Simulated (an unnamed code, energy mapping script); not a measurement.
## CrCuSe2: energy mapping under PBE+U (3.5/6 eV)

How strongly do the moments of CrCuSe2 couple under PBE+U (3.5/6 eV)? The plan is to run several orders and fit a Heisenberg model.

Program: the unnamed code. Level of theory: PBE with U = 3.5 eV on Cr d and U = 6 eV on Cu d, ortho-atomic projectors; plane waves, U on orthogonalised atomic orbitals unless named otherwise, collinear spin, no spin–orbit coupling. Results are calculated unless marked as measured.

### 1. Set-up

It takes space group R3m (No. 160, trigonal). Conventional cell: a = 3.676 Å, b = 3.676 Å, c = 19.370 Å, α = 90.00°, β = 90.00°, γ = 120.00°. Nearest to Cr lie 6 Se at 2.54 Å. Nearest to Cu lie 4 Se at 2.27 to 2.54 Å. Se has 1 Cu at 2.27 Å and 3 Cr at 2.54 Å nearest. Nearest to Se lie 3 Cu at 2.54 Å and 3 Cr at 2.54 Å. Farther neighbours and most contacts between anions are not listed.

Structure file:

```cif
data_structure
_symmetry_space_group_name_H-M 'P 1'
_symmetry_Int_Tables_number 1
_cell_length_a 6.7965
_cell_length_b 6.7965
_cell_length_c 6.7965
_cell_angle_alpha 31.380
_cell_angle_beta 31.380
_cell_angle_gamma 31.380
_cell_volume 75.56
loop_
_atom_site_label
_atom_site_type_symbol
_atom_site_fract_x
_atom_site_fract_y
_atom_site_fract_z
_atom_site_occupancy
Cr1 Cr 0.00000 0.00000 0.00000 1
Cu2 Cu 0.14400 0.14400 0.14400 1
Se3 Se 0.26100 0.26100 0.26100 1
Se4 Se 0.73900 0.73900 0.73900 1
```

A Hubbard U penalises fractional filling of the shell. It raises the cost of virtual hops to the neighbours, so couplings that rest on such hops usually weaken.

### 2. Which atoms carry moments

One run in the crystal's own cell, under PBE with U = 3.15 eV on Cr d and U = 5.4 eV on Cu d, ortho-atomic projectors, shows which elements keep a moment. Transition or f elements with 0.3 μB or more enter the spin model; moments induced on other atoms do not.

input.yaml reads:

```yaml
crystal:
  lattice:
    - [1.838, 1.061169795, 6.456666667]
    - [-1.838, 1.061169795, 6.456666667]
    - [0.0, -2.12233959, 6.456666667]
  atoms:
    - { symbol: Cr, position: [0.0, 0.0, 0.0], spin: 3.0 }
    - { symbol: Cu, position: [0.144, 0.144, 0.144], spin: 1.0 }
    - { symbol: Se, position: [0.261, 0.261, 0.261] }
    - { symbol: Se, position: [0.739, 0.739, 0.739] }
magnetization:
  spin_polarized: true
kpoints:
  mp_grid: { grid: [8, 8, 8] }
hamiltonian:
  xc: pbe
  hubbard:
    sites:
      - { species: Cr, l: d, u_eff: 3.15 }
      - { species: Cu, l: d, u_eff: 5.4 }
    projectors: ortho-atomic
scf:
  occupations: { method: fermi_dirac, width: 0.05 }
output:
  eigenvalues: true
```

Command:

```
$ dft run input.yaml --threads 4 --pin off --max-ram 8192MiB --backend cpu --events-out ev --progress --plain --runs-dir out
```

Numbers of over 12 decimals in the logs are rounded to 6 here.

The log of the run:

```text
basis.fft_grid_basis auto: the FFT boxes are laid along the combinations [[1, 0, -1], [0, 1, -1], [0, 0, 1]] of the cell's own vectors, 3.676, 3.676 and 6.797 Å long. The dense box has 25×25×48 points. Along the cell's own vectors, as sized, it would have 48×48×48, 3.69 times as many. Of the 6 symmetry operations that the crystal satisfies within crystal.symmetry.tolerance (time reversal apart; of a slab, those that  [...]
Engine: dft, aarch64-unknown-linux-gnu
Pseudopotentials: kind: paw
Pseudopotential: Cr, paw, valence charge 14, recommended cutoff 420 eV (normal), Cr.paw
Pseudopotential: Cu, paw, valence charge 19, recommended cutoff 420 eV (normal), Cu.paw
Pseudopotential: Se, paw, valence charge 16, recommended cutoff 420 eV (normal), Se.paw
Functional definition: PBE
  parameter kappa = 0.804
  parameter beta = 0.066725
  exchange = pbe_x(kappa = kappa, mu = beta*pi^2/3)
  correlation = pbe_c(beta = beta)
Crystal: 4 atoms, lattice volume = 75.560 Å³
Basis set: ecut = 420 eV, 1479 PW (Γ), FFT grids on a1−a3, a2−a3, a3
Bands: 42, of which v1, the nominal top of the filled ones, is band 33 counted from 1 (32 counted from 0)
Symmetry: 6 space group operations
Space group: R3m (ITA 160), of the structure as read, at distance tolerance 4.2e-5 Å
Magnetic group: BNS 160.65 (UNI 1295), of the structure as read, at distance tolerance 4.2e-5 Å
k-points: 65 of 512 (time reversal used)
Non-local potential: Cr, projectors of the file, l = 0: 3, l = 1: 2, l = 2: 3, l = 3: 1
Non-local potential: Cu, projectors of the file, l = 0: 3, l = 1: 2, l = 2: 3, l = 3: 1
Non-local potential: Se, projectors of the file, l = 0: 2, l = 1: 2, l = 2: 3, l = 3: 1
PAW form: soft (Blöchl's): semilocal exchange-correlation on the pseudo side does not see the compensation charge
PAW one-centre angular grid: Cr, 590 points (default); XC on 64 Gauss nodes
PAW one-centre angular grid: Cu, 590 points (default); XC on 64 Gauss nodes
PAW one-centre angular grid: Se, 590 points (default); XC on 64 Gauss nodes
Initial density: superposition of atomic densities (chi_scale 0.1, normalization cell, long waves kept (reshape's long-wave potential 0.10 eV rms))
Starting moments: Σ|m| = 4 μB on 2 of 4 sites
Initial wavefunctions: pseudopotential atomic-orbital guess
Functional: x = pbe(κ = 0.804, μ = 0.219515), c = pbe(β = 0.066725)
SCF iter   1: F=—  HF=-20939.996032 eV  |F-HF|=—  |Δ(HF+E_count)|=         —  Δρ=8.30e-2 (↑8.30e-2 ↓4.56e-2)  dr2=8.89e0  dr2_m=2.07e0  M=3.289 μB ∫|m|=4.101 μB  β_m=0.30  ethr=3.10e-3  ⟨swp⟩=5.4  Hψ=18374  notcnv=0  defer=16
[...]
SCF iter  15: F=—  HF=-20940.231430 eV  |F-HF|=—  |Δ(HF+E_count)|=   2.42e-7  Δρ=1.67e-5 (↑1.67e-5 ↓1.45e-5)  dr2=1.51e-6  dr2_m=1.12e-8  M=3.002 μB ∫|m|=4.014 μB  β_m=0.88  ethr=8.53e-9  ⟨swp⟩=2.0  Hψ=8616  notcnv=0  defer=417
SCF iter  16: F=—  HF=-20940.231430 eV  |F-HF|=—  |Δ(HF+E_count)|=   3.82e-9  Δρ=3.14e-5 (↑3.14e-5 ↓9.51e-6)  dr2=1.91e-6  dr2_m=1.12e-7  M=3.002 μB ∫|m|=4.014 μB  β_m=0.94  ethr=2.32e-9  ⟨swp⟩=2.0  Hψ=8622  notcnv=0  defer=417
iter 17 met the thresholds in force, and the SCF goes on: an eigenvalue changes by 0.52 meV, over its tolerance of 0.50 meV (output.eigenvalues, Limitations)
SCF iter  17: F=-20940.231430 eV  HF=-20940.231430 eV  |F-HF|=4.08e-9  |Δ(HF+E_count)|=   1.67e-7  Δρ=2.24e-6 (↑2.24e-6 ↓2.04e-6)  dr2=1.13e-8  dr2_m=2.47e-9  M=3.002 μB ∫|m|=4.014 μB  β_m=0.97  ethr=1.54e-10  ⟨swp⟩=7.6  Hψ=18505  notcnv=0
SCF iter  18: F=-20940.231430 eV  HF=-20940.231430 eV  |F-HF|=2.67e-9  |Δ(HF+E_count)|=   6.98e-9  Δρ=1.73e-6 (↑1.20e-6 ↓1.73e-6)  dr2=4.88e-9  dr2_m=3.08e-10  M=3.002 μB ∫|m|=4.014 μB  ethr=1.74e-11  ⟨swp⟩=1.1  Hψ=14733  notcnv=0
SCF 1 converged in 18 iterations: F = -20940.231430 eV  dr2 = 4.88e-9
[...]
SCF converged after 18 iterations
an eigenvalue changed by more than its tolerance at an iteration that met the thresholds in force, so the SCF went on 1 time: the last check found none over its tolerance
Magnetization: 3.0023 μB (34.0011 up, 30.9989 down)
Absolute magnetization: 3.9928 μB (∫|ρ↑−ρ↓|, with the PAW one-centre terms)
Spin contamination: 0.2548 ħ² per cell (⟨S²⟩ above its minimum at these occupations)
Per-site moments (μB) at R_I (Å): [(3.125346, 1.049032), (-0.031893, 0.934845), (-0.167017, 0.934845), (-0.124018, 1.046107)]
Free energy (F): -20940.231430 eV
Harris-Foulkes:  -20940.231430 eV  (|F-HF|=2.67e-9)
Internal energy: -20940.228852 eV  (E = F + TS)
E sigma→0 (E₀):  -20940.230141 eV
Entropy (-TS):   -0.002578 eV (-0.645 meV/atom)
Fermi energy:    10.901178 eV
--- Per-component energies (eV) ---
  E_band       = -1421.815985
  E_kinetic    = 882.461169
  E_local      = -11444.467008  (includes V_loc(G=0)·N_el)
  E_nonlocal   = -703.758674
  E_hartree    = 5321.395188
  E_xc         = -436.009466
  E_vxc        = -487.897671  (∫ρ·V_xc dr)
  E_hubbard    = 1.964590  (on-site DFT+U / exact-exchange correction)
  E_vhub       = -30.280002  (the Hubbard potential's part of the band-sum identity)
  E_paw        = -6696.434979  (= ΣΔE_a)
  E_vpaw       = -280.656979  (= ΣTr[D̂ρ^β])
  E_aug_tail   = -0.000562  (compensation charges beyond the density's cutoff)
  E_ewald      = -7865.379110
  E_smearing   = -0.002578  (= −TS)
  E_closure    = 0.000000  (closes the sum)
  Σ components = -20940.231430   (vs F -20940.231430, Δ=0.00e0)
--- Band table (eV; the first three rows and the last of 130) ---
  k-point 0 ↑: bands = [... 29 lower, 8.1133, 8.1133, 10.3737, 10.9739, 10.9739, 12.6068, 12.6068, 13.2836, ... 5 higher]
  k-point 1 ↑: bands = [... 29 lower, 7.9970, 8.0891, 10.0757, 10.5715, 10.8438, 11.8156, 12.4418, 14.2471, ... 5 higher]
  k-point 2 ↑: bands = [... 29 lower, 7.7491, 7.9844, 9.1414, 10.0508, 10.4008, 11.4520, 12.2075, 15.2445, ... 5 higher]
  k-point 64 ↓: bands = [... 29 lower, 10.3305, 10.3305, 13.3388, 13.3388, 13.6889, 14.8335, 14.8335, 15.4004, ... 5 higher]
Occupation matrices written to <dir>
```

Wall time 18 s (4 threads of Arm Neoverse V2, shared host); peak memory 0.62 GiB.

Spin moment in the sphere by atom:

| atom | spin moment in the sphere (μB) |
| --- | --- |
| Cr1 | 3.13 |
| Cu2 | -0.03 |
| Se3 | -0.17 |
| Se4 | -0.12 |

The run ends ferromagnetic; Cr carries the moments.

### 3. Seed run in the crystal's own cell

A corrected shell can settle in several orbital fillings. One parallel run, with an occupation width a fifth wider than the orders use, therefore is to supply the occupation matrices. All orders start from them.

input.yaml reads:

```yaml
crystal:
  lattice:
    - [1.838, 1.061169795, 6.456666667]
    - [-1.838, 1.061169795, 6.456666667]
    - [0.0, -2.12233959, 6.456666667]
  atoms:
    - { symbol: Cr, position: [0.0, 0.0, 0.0], spin: 3.0 }
    - { symbol: Cu, position: [0.144, 0.144, 0.144] }
    - { symbol: Se, position: [0.261, 0.261, 0.261] }
    - { symbol: Se, position: [0.739, 0.739, 0.739] }
magnetization:
  spin_polarized: true
kpoints:
  mp_grid: { grid: [11, 11, 11] }
hamiltonian:
  xc: pbe
  hubbard:
    sites:
      - { species: Cr, l: d, u_eff: 3.5 }
      - { species: Cu, l: d, u_eff: 6.0 }
    projectors: ortho-atomic
scf:
  occupations: { method: fermi_dirac, width: 0.06 }
output:
  eigenvalues: true
```

The log of the run:

```text
[...]
Crystal: 4 atoms, lattice volume = 75.560 Å³
Basis set: ecut = 420 eV, 1479 PW (Γ), FFT grids on a1−a3, a2−a3, a3
Bands: 41, of which v1, the nominal top of the filled ones, is band 33 counted from 1 (32 counted from 0)
Symmetry: 6 space group operations
[...]
k-points: 146 of 1331 (time reversal used)
[...]
Starting moments: Σ|m| = 3 μB on 1 of 4 sites
[...]
SCF iter   1: F=—  HF=-20940.016673 eV  |F-HF|=—  |Δ(HF+E_count)|=         —  Δρ=5.64e-2 (↑5.64e-2 ↓2.49e-2)  dr2=7.81e0  dr2_m=4.13e-1  M=3.151 μB ∫|m|=4.188 μB  β_m=1.00  ethr=3.10e-3  ⟨swp⟩=5.3  Hψ=39610  notcnv=0  defer=58
[...]
SCF iter  15: F=—  HF=-20940.015251 eV  |F-HF|=—  |Δ(HF+E_count)|=   5.24e-4  Δρ=1.06e-3 (↑1.06e-3 ↓4.66e-4)  dr2=3.99e-4  dr2_m=4.03e-4  M=3.002 μB ∫|m|=4.150 μB  β_m=0.30  ethr=2.19e-7  ⟨swp⟩=1.3  Hψ=11413  notcnv=0  defer=681
[...]
spin-set hold released at iteration 15 (site moments' squared step at or under half its running peak, from the soft ceiling on): the magnetisation degrees of freedom join the quasi-Newton model from the next iteration; the mixer history was flushed
SCF iter  16: F=—  HF=-20940.015586 eV  |F-HF|=—  |Δ(HF+E_count)|=   3.35e-4  Δρ=8.24e-4 (↑8.24e-4 ↓4.49e-4)  dr2=1.95e-4  dr2_m=2.79e-4  M=3.002 μB ∫|m|=4.144 μB  β_m=0.60  ethr=2.19e-7  ⟨swp⟩=2.0  Hψ=15316  notcnv=0  defer=681
[...]
SCF iter  24: F=-20940.016428 eV  HF=-20940.016428 eV  |F-HF|=2.99e-9  |Δ(HF+E_count)|=   4.71e-9  Δρ=1.52e-6 (↑1.52e-6 ↓7.53e-7)  dr2=4.59e-9  dr2_m=1.68e-10  M=3.002 μB ∫|m|=4.098 μB  ethr=3.47e-11  ⟨swp⟩=1.0  Hψ=32517  notcnv=0
SCF 1 converged in 24 iterations: F = -20940.016428 eV  dr2 = 4.59e-9
[...]
SCF converged after 24 iterations
[...]
Magnetization: 3.0024 μB (34.0012 up, 30.9988 down)
Absolute magnetization: 4.0748 μB (∫|ρ↑−ρ↓|, with the PAW one-centre terms)
[...]
Per-site moments (μB) at R_I (Å): [(3.162993, 1.049032), (-0.033192, 0.934845), (-0.179486, 0.934845), (-0.135737, 1.046107)]
Free energy (F): -20940.016428 eV
[...]
Internal energy: -20940.012795 eV  (E = F + TS)
E sigma→0 (E₀):  -20940.014612 eV
Entropy (-TS):   -0.003633 eV (-0.908 meV/atom)
Fermi energy:    10.866965 eV
[...]
--- Band table (eV; the first three rows and the last of 292) ---
  k-point 0 ↑: bands = [... 29 lower, 8.0010, 8.0010, 10.3545, 10.9612, 10.9612, 12.5796, 12.5796, 13.2916, ... 4 higher]
  k-point 1 ↑: bands = [... 29 lower, 7.9385, 7.9786, 10.3445, 10.5274, 10.8914, 12.0780, 12.4833, 13.8975, ... 4 higher]
  k-point 2 ↑: bands = [... 29 lower, 7.7813, 7.9212, 9.5427, 10.4688, 10.6554, 11.4390, 12.2975, 14.8075, ... 4 higher]
  k-point 145 ↓: bands = [... 29 lower, 9.8056, 10.1440, 13.4459, 13.6612, 13.9509, 14.4659, 14.8328, 16.0541, ... 4 higher]
Occupation matrices written to <dir>
```

The job ended after 48 s (4 threads; peak memory 0.96 GiB; 3.1 min of CPU time).

This step gave:

```
final state                       : ferromagnetic
electrons in the corrected shells : 4.762, 9.893 e
largest moment                    : 3.163 μB
```

### 4. Parallel start in cell A (8 atoms)

The parallel order is the zero of energy for this cell and mesh.

input.yaml reads:

```yaml
crystal:
  lattice:
    - [-1.838, 3.183509385, 0.0]
    - [-5.514, -3.183509385, 0.0]
    - [1.838, 1.061169795, 6.456666667]
  atoms:
    - { symbol: Cr, position: [0.5, 0.5, 0.0], spin: 3.0 }
    - { symbol: Cr, position: [0.0, 0.0, 0.0], spin: 3.0 }
    - { symbol: Cu, position: [0.5, 0.644, 0.432] }
    - { symbol: Cu, position: [0.0, 0.144, 0.432] }
    - { symbol: Se, position: [0.5, 0.761, 0.783] }
    - { symbol: Se, position: [0.0, 0.261, 0.783] }
    - { symbol: Se, position: [0.5, 0.239, 0.217] }
    - { symbol: Se, position: [0.0, 0.739, 0.217] }
magnetization:
  spin_polarized: true
kpoints:
  mp_grid: { grid: [10, 6, 6] }
hamiltonian:
  xc: pbe
  hubbard:
    sites:
      - { species: Cr, l: d, u_eff: 3.5 }
      - { species: Cu, l: d, u_eff: 6.0 }
      - { site: 0, l: d, u_eff: 3.5, starting_ns: [{ spin: up, occupation_matrix: cr1_major }, { spin: down, occupation_matrix: cr1_minor }] }
      - { site: 1, l: d, u_eff: 3.5, starting_ns: [{ spin: up, occupation_matrix: cr1_major }, { spin: down, occupation_matrix: cr1_minor }] }
      - { site: 2, l: d, u_eff: 6.0, starting_ns: [{ spin: up, occupation_matrix: cu2_major }, { spin: down, occupation_matrix: cu2_minor }] }
      - { site: 3, l: d, u_eff: 6.0, starting_ns: [{ spin: up, occupation_matrix: cu2_major }, { spin: down, occupation_matrix: cu2_minor }] }
    projectors: ortho-atomic
    occupation_matrices:
      cr1_major:
        matrix:
          - [0.986, 0.0, 0.0, 0.0, 0.0]
          - [0.0, 0.708, 0.0, 0.0, 0.186]
          - [0.0, 0.0, 0.708, 0.186, 0.0]
          - [0.0, 0.0, 0.186, 0.865, 0.0]
          - [0.0, 0.186, 0.0, 0.0, 0.865]
      cr1_minor:
        matrix:
          - [0.061, 0.0, 0.0, 0.0, 0.0]
          - [0.0, 0.174, 0.0, 0.0, -0.082]
          - [0.0, 0.0, 0.174, -0.082, 0.0]
          - [0.0, 0.0, -0.082, 0.111, 0.0]
          - [0.0, -0.082, 0.0, 0.0, 0.111]
      cu2_major:
        matrix:
          - [0.982, 0.0, 0.0, 0.0, 0.0]
          - [0.0, 0.993, 0.0, 0.0, -0.002]
          - [0.0, 0.0, 0.993, -0.002, 0.0]
          - [0.0, 0.0, -0.002, 0.995, 0.0]
          - [0.0, -0.002, 0.0, 0.0, 0.995]
      cu2_minor:
        matrix:
          - [0.983, 0.0, 0.0, 0.0, 0.0]
          - [0.0, 0.985, 0.0, 0.0, -0.004]
          - [0.0, 0.0, 0.985, -0.004, 0.0]
          - [0.0, 0.0, -0.004, 0.992, 0.0]
          - [0.0, -0.004, 0.0, 0.0, 0.992]
scf:
  occupations: { method: fermi_dirac, width: 0.05 }
output:
  eigenvalues: true
  write_density: true
  write_potential: true
  elf: true
  volumetric_format: npy
```

The log of the run:

```text
[...]
Crystal: 8 atoms, lattice volume = 151.119 Å³
Basis set: ecut = 420 eV, 2959 PW (Γ)
Bands: 82, of which v1, the nominal top of the filled ones, is band 65 counted from 1 (64 counted from 0)
Symmetry: 4 space group operations
[...]
k-points: 120 of 360 (time reversal used)
[...]
Starting moments: Σ|m| = 6 μB on 2 of 8 sites
[...]
SCF iter   1: F=—  HF=-41880.286249 eV  |F-HF|=—  |Δ(HF+E_count)|=         —  Δρ=4.66e-2 (↑4.66e-2 ↓2.46e-2)  dr2=1.13e1  dr2_m=6.41e-1  M=6.210 μB ∫|m|=8.087 μB  β_m=1.00  ethr=3.10e-3  ⟨swp⟩=5.5  Hψ=63965  notcnv=0  defer=106
[...]
SCF iter  18: F=-41880.031642 eV  HF=-41880.031642 eV  |F-HF|=1.73e-8  |Δ(HF+E_count)|=   9.17e-9  Δρ=2.59e-6 (↑2.59e-6 ↓1.11e-6)  dr2=2.18e-8  dr2_m=9.63e-10  M=6.003 μB ∫|m|=8.190 μB  ethr=7.69e-11  ⟨swp⟩=8.0  Hψ=57847  notcnv=0
SCF 1 converged in 18 iterations: F = -41880.031642 eV  dr2 = 2.18e-8
[...]
SCF converged after 18 iterations
Magnetization: 6.0029 μB (68.0014 up, 61.9986 down)
Absolute magnetization: 8.1445 μB (∫|ρ↑−ρ↓|, with the PAW one-centre terms)
[...]
Per-site moments (μB) at R_I (Å): [(3.161505, 1.049032), (3.161505, 1.049032), (-0.033143, 0.934845), (-0.033143, 0.934845), (-0.179241, 0.934845), (-0.179241, 0.934845), (-0.135290, 1.046107), (-0.135290, 1.046107)]
Free energy (F): -41880.031642 eV
[...]
Internal energy: -41880.026667 eV  (E = F + TS)
E sigma→0 (E₀):  -41880.029154 eV
Entropy (-TS):   -0.004975 eV (-0.622 meV/atom)
Fermi energy:    10.873584 eV
[...]
--- Specified on-site occupations, and those of the state reported ---
  electrons in the specified blocks: 29.3160 specified, 29.3105 found
  site 2 (l=d) ↑: largest change of an orbital's occupation 0.0091; electrons 4.9580 specified, 4.9360 found; spectral distance 0.0131
[...]
site 3 (l=d) ↓: largest change of an orbital's occupation 0.0084; electrons 4.9370 specified, 4.9574 found; spectral distance 0.0124
[...]
--- Band table (eV; the first three rows and the last of 240) ---
  k-point 0 ↑: bands = [... 61 lower, 8.1972, 8.6112, 8.6573, 8.8002, 10.3548, 10.9615, 10.9615, 12.3620, ... 13 higher]
  k-point 1 ↑: bands = [... 61 lower, 8.1367, 8.5605, 8.6815, 8.8754, 10.0262, 10.8346, 10.8346, 12.0381, ... 13 higher]
  k-point 2 ↑: bands = [... 61 lower, 8.1347, 8.4238, 8.5334, 9.2151, 9.6036, 10.6030, 10.6030, 11.5964, ... 13 higher]
  k-point 119 ↓: bands = [... 61 lower, 9.2907, 12.3566, 12.3566, 14.1858, 14.1858, 14.1923, 14.1923, 14.3650, ... 13 higher]
Occupation matrices written to <dir>
```

The job ended after 2.7 min (4 threads; peak memory 2.4 GiB).

Spin moment in the sphere by atom:

| atom | spin moment in the sphere (μB) |
| --- | --- |
| Cr1 | 3.16 |
| Cr2 | 3.16 |
| Cu3 | -0.03 |
| Cu4 | -0.03 |
| Se5 | -0.18 |
| Se6 | -0.18 |
| Se7 | -0.14 |
| Se8 | -0.14 |

The run ends ferromagnetic.

Spin density in the bc plane at fractional x = 0.000, with atoms of Cr and Cu and Se within 0.2 Å of it.

Ten even steps from '_' (-0.1 e/Å³) to '@' (4.4 e/Å³), each cell a mean:
```
**::____________________________::**
..______________________________..::
____________________________________
____________________________________
____________________________________
____________________________________
____________________________________
____________________________________
____________________________________
____________________________________
____________________________________
____________________________________
____________________________________
____________________________________
____________________________________
____________________________________
....________________________________
==--..____________________________::
@@++..__________________________..**
```
Columns run along b (6.4 Å), rows up along c (6.8 Å). Atoms in or near the plane, at fractional coordinates: Cr at (0.00, 0.00), Cu at (0.14, 0.43), Se at (0.26, 0.78), Se at (0.74, 0.22).

ELF in the bc plane at fractional x = 0.000, with atoms of Cr and Cu and Se within 0.2 Å of it. It is the smooth field of the valence electrons, not physical close to the nuclei.

Ten even steps from '0' (0.02) to '9' (0.93), each cell a mean:
```
952366653111111269
524777776200001146
148865687300001112
278722686200011111
478623775100001001
478777763000000000
367777641000000000
233333310000000000
111211110000000000
125531100000011111
148831100001245531
136421000013678751
122111000036888872
111110000157745774
211110000367413785
111110000477536873
442110001478778732
874110001367776325
984122221134542159
```
Columns run along b (6.4 Å), rows up along c (6.8 Å). Atoms in or near the plane, at fractional coordinates: Cr at (0.00, 0.00), Cu at (0.14, 0.43), Se at (0.26, 0.78), Se at (0.74, 0.22).

(Continued in part 2 of 3.)

[Logs and program files are shortened in this print: banners, set-up blocks, solver, clock and traceback lines can be left out without a mark of their own.]

[Logs are printed without paths, hosts, clocks, repeated set-up lines and the standing remarks that a program may print on its own settings, such as how far it seeks lower states.]

[Hosts, paths, dates, database ids (printed as entryN), source tags and the programs' standing remarks are cut or masked in the printed files.]

[Where a cell is said to come from a database of computed structures, the database is the Materials Project.]
